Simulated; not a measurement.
# GaN (F-43m): V_N-V_Ga, q = +2, part 2 of 2

Aim: the structure, spin and electronic states of V_N-V_Ga in GaN (F-43m) with charge +2. The model is a cell of 54 host atoms with 1 N and 1 Ga taken out.

Plane-wave PAW DFT, r2SCAN; relaxation and single points of a defect supercell at fixed charge in a uniform background.

So far: Set-up; Geometry, r2SCAN.

## (3) Single point

Level of this step: plane-wave PAW DFT, r2SCAN; single point of a charged defect supercell on the structure relaxed with r2SCAN; PAW set soft_1.

This run also reports how far each state near the gap is spread.

qp2.point/input.yaml

```yaml
crystal:
  checkpoint: "../qp2.relax.run"
  host: checkpoint
total_charge: 2
basis:
  ecutwfc: 500
  xc_grid: 2
hamiltonian:
  xc: r2scan
  pseudopotentials: { kind: paw, paw: { folder: soft_1 } }
kpoints:
  mp_grid: { grid: [2, 2, 2], shift: [0.5, 0.5, 0.5] }
scf:
  occupations: { method: fermi_dirac, width: 0.01 }
  max_iter: 80
output:
  forces: true
  eigenvalues: true
  charged_corrections:
    epsilon: 6.0
    static_epsilon: 10.56
    defect_position: [0.375, 0.375, 0.541667]
  eigenstates: { localisation: true }
  populations: true
checkpoint:
  read: "../qp2.relax.run"
  write: "../qp2.point.run"
  compress: false
  write_wavefunctions: false
  write_every: 100000
```

The run is started by

```
dft run input.yaml --threads 8 --pin off --max-ram 15073MiB --backend cpu --events-out ev --progress --plain --runs-dir out
```

Numbers of over 12 decimals in the logs are rounded to 6 here.

Log:

```text
[...]
crystal.checkpoint: the structure is that of <dir>, a `relax` run, at its step 6: its result, under r2scan at a charge of 2 e; 52 atoms read, 0 with a starting moment; crystal.structure_sha256 for this input is
[...]
Crystal: 52 atoms, lattice volume = 614.353 Å³
Basis set: ecut = 500 eV, 15593 PW (Γ), exchange–correlation on 144×144×144 points (8 copies of the dense FFT grid, shifted against one another)
Bands: 285, of which v1, the nominal top of the filled ones, is band 233 counted from 1 (232 counted from 0)
Symmetry: 1 space group operations
[...]
k-points: 4 of 8 (time reversal used)
[...]
Stability of the state it starts from, as read at its close in the unpolarized treatment: not read negative (Ritz values of 1 − χ₀K, real part plus size of imaginary part, from 1.2 to 1.3, by its mixing steps under no symmetry)
[...]
SCF iter   5: F=-108597.948525 eV  HF=-108597.948525 eV  |F-HF|=7.77e-8  |Δ(HF+E_count)|=   3.96e-8  Δρ=3.04e-6  dr2=9.32e-8  dr2_τ=6.45e-9  ethr=2.15e-11  ⟨swp⟩=2.0  Hψ=3168  notcnv=0
SCF 1 converged in 5 iterations: F = -108597.948525 eV  dr2 = 9.32e-8
[...]
SCF converged after 5 iterations
Free energy (F): -108597.948525 eV
[...]
Internal energy: -108597.948083 eV  (E = F + TS)
E sigma→0 (E₀):  -108597.948304 eV
Entropy (-TS):   -0.000442 eV (-0.009 meV/atom)
Fermi energy:    9.096014 eV
[...]
--- Forces (eV/Å), atoms counted from 1 ---
  atom   1  Ga     0.00008782    -0.00346945    -0.00454763
  atom   2  N      0.00005946     0.00192520    -0.00054530
  [... 8 atoms left out ...]
  atom  11  Ga    -0.00015946     0.00078032     0.00165736
  atom  12  N      0.00210793    -0.00332612    -0.00063855
  [... 4 atoms left out ...]
  atom  17  Ga    -0.00344193    -0.00180225     0.00038719
  [... 6 atoms left out ...]
  atom  24  N     -0.00229004     0.00268092    -0.00111071
  [... 2 atoms left out ...]
  atom  27  Ga    -0.00528434    -0.00289745    -0.00565110
  atom  28  N      0.00196618     0.00112927    -0.00076361
  [... 2 atoms left out ...]
  atom  31  Ga     0.00440996    -0.00556708     0.00468754
  [... 1 atom left out ...]
  atom  33  Ga    -0.00170184     0.00085040     0.00270800
  [... 5 atoms left out ...]
  atom  39  Ga    -0.00080311    -0.00152435     0.00014081
  [... 3 atoms left out ...]
  atom  43  Ga    -0.00270452     0.00573673     0.00280776
  [... 9 atoms left out ...]
  max |Σ_I F_I| component: 3.24e-3 eV/Å
--- Charged-cell corrections in eV (Makov–Payne, q = +2.000 e, ε = 6.000 of the electrons, 10.560 with the ions) ---
[...]
E_corr1          = +1.630788  (monopole, q²α_M/2εL)
  F Makov-Payne    = n/a  (the rows are of the electrons' constant alone; dft place-levels tells what screens the charge)
[...]
--- Band table (eV) ---
[...]
[... further k-points left out ...]
--- Löwdin populations: 52 sites ---
  site symbol       q [e]
     0     Ga     12.1321
     1      N      5.7858
  [... 8 atoms left out ...]
    10     Ga     12.1272
    11      N      5.6618
  [... 4 atoms left out ...]
    16     Ga     12.1285
  [... 6 atoms left out ...]
    23      N      5.6617
  [... 2 atoms left out ...]
    26     Ga     12.1068
    27      N      5.6801
  [... 2 atoms left out ...]
    30     Ga     12.1064
  [... 1 atom left out ...]
    32     Ga     12.1282
  [... 5 atoms left out ...]
    38     Ga     12.1285
  [... 3 atoms left out ...]
    42     Ga     12.1064
  [... 9 atoms left out ...]
  spilling = 0.001715 (of n_electrons = 466.000000)
```

Run time: 30 s. Hardware: 8 threads of Arm Neoverse V2, shared host; peak memory 4.4 GiB.

From eigenstates.tsv, first k-point; energies on the run's zero. The participation number counts the atoms that a state is spread over, of 52; bands count from 0.

| spin | band | energy (eV) | occupation | participation | largest share on | share |
| --- | --- | --- | --- | --- | --- | --- |
| both | 227 | 8.074 | 2.00 | 24.0 | N28 | 0.10 |
| both | 228 | 8.240 | 2.00 | 34.1 | N28 | 0.06 |
| both | 229 | 8.243 | 2.00 | 29.1 | N28 | 0.07 |
| both | 230 | 8.620 | 2.00 | 26.0 | N18 | 0.07 |
| both | 231 | 8.685 | 2.00 | 28.8 | N28 | 0.06 |
| both | 232 | 8.979 | 2.00 | 4.3 | N28 | 0.45 |
| both | 233 | 9.155 | 0.01 | 5.3 | N12 | 0.29 |
| both | 234 | 10.437 | 0.00 | 11.0 | Ga31 | 0.16 |
| both | 235 | 11.932 | 0.00 | 43.4 | Ga27 | 0.05 |
| both | 236 | 12.877 | 0.00 | 14.9 | Ga27 | 0.20 |
| both | 237 | 13.226 | 0.00 | 10.7 | Ga43 | 0.19 |

Under r2SCAN at the first k-point of a 2×2×2 shifted mesh, the highest filled state is spread over 4 of 52 atoms, and the lowest empty one, 0.18 eV above it, is spread over 5 of 52 atoms.

Löwdin populations of the atoms near the centre, and their excess over far atoms of the same element, which can also hold differences between inequivalent host sites (the log counts sites from 0):

| atom | distance from the centre (Å) | electrons | excess |
| --- | --- | --- | --- |
| N12 | 2.59 | 5.662 | -0.118 |
| N24 | 2.60 | 5.662 | -0.118 |
| N28 | 2.60 | 5.680 | -0.099 |
| Ga27 | 2.76 | 12.107 | -0.024 |
| Ga31 | 2.76 | 12.106 | -0.024 |
| Ga43 | 2.76 | 12.106 | -0.024 |
| Ga17 | 3.31 | 12.129 | -0.002 |
| Ga39 | 3.31 | 12.129 | -0.002 |

From the caveats of place-levels on the r2SCAN run of this state at a 2×2×2 shifted mesh, each cut to its opening words:

- charge +2: it parts from the run at its places by a charge that spreads by about 1.6 Å along one vector (1.3 Å or more is wide), by its potential at epsilon 6, taken for [...]
- charge +2: its alignment with the host at atomic sites is doubtful: the mean over the far sites moves by -0.0896 eV from their farther parts to their nearer, more than [...]
- charge +2: the far atoms show a dipole or second moment of the defect's charge, for which the correction takes or leaves out 0.321 eV: further moments aren't read, and [...]

## (4) What came out

```json
{
  "charge": "+2",
  "total moment": "none, the run has no spin polarisation",
  "energy over the lowest state of this charge, uncorrected": "0.53 eV",
  "energy gained in the first finished relaxation of this state as set up": "2.80 eV, from the randomly displaced start",
  "largest displacement from the ideal sites": "0.33 Å",
  "atoms nearest to the centre": "N 2.59, N 2.60, N 2.60, Ga 2.76, Ga 2.76, Ga 2.76 Å",
  "correction by place-levels, image charge and alignment (r2SCAN)": "-0.50 eV",
  "highest filled state at the first k-point": "spread over 4 of 52 atoms",
  "lowest empty state at the first k-point": "0.18 eV above it, spread over 5 of 52 atoms"
}
```

What this shows: At charge +2 the cell relaxes by 2.80 eV from its start (a figure that depends in part on that start) in its first finished relaxation; after the last one (r2SCAN) atoms stand up to 0.33 Å from the ideal sites; at the first k-point the highest filled state is spread over 4 of 52 atoms and the lowest empty one lies 0.18 eV above it. place-levels (r2SCAN) holds charge +2 at 2 μB (lowest) and 0 μB (0.43 eV over the lowest), and puts (+2/+1) at 0.16 eV above the valence top, with a gap of 2.17 eV. Another run of this charge, with another spin or start, lies 0.53 eV lower under r2SCAN at a 2×2×2 shifted mesh, so this is not the ground state. The energy fell by 2.799 eV from the randomly displaced start; against the sites as typed, Ga27 ends farthest off, by 0.33 Å, once the mean shift is taken out. What this leaves open: r2SCAN makes the gap too small and tends to spread out bound carriers.

[Logs are printed without paths, hosts, clocks, repeated set-up lines and the standing remarks that a program may print on its own settings, such as how far it seeks lower states.]

[Hosts, paths, dates, database ids (printed as entryN), source tags and the programs' standing remarks are cut or masked in the printed files.]

[A defect's name tells the site on which it was built; relaxed atoms can leave that site.]

[For some hosts the program warned that the k-mesh of the response run may be too coarse for force constants and the static dielectric constant; such warnings are not shown here.]
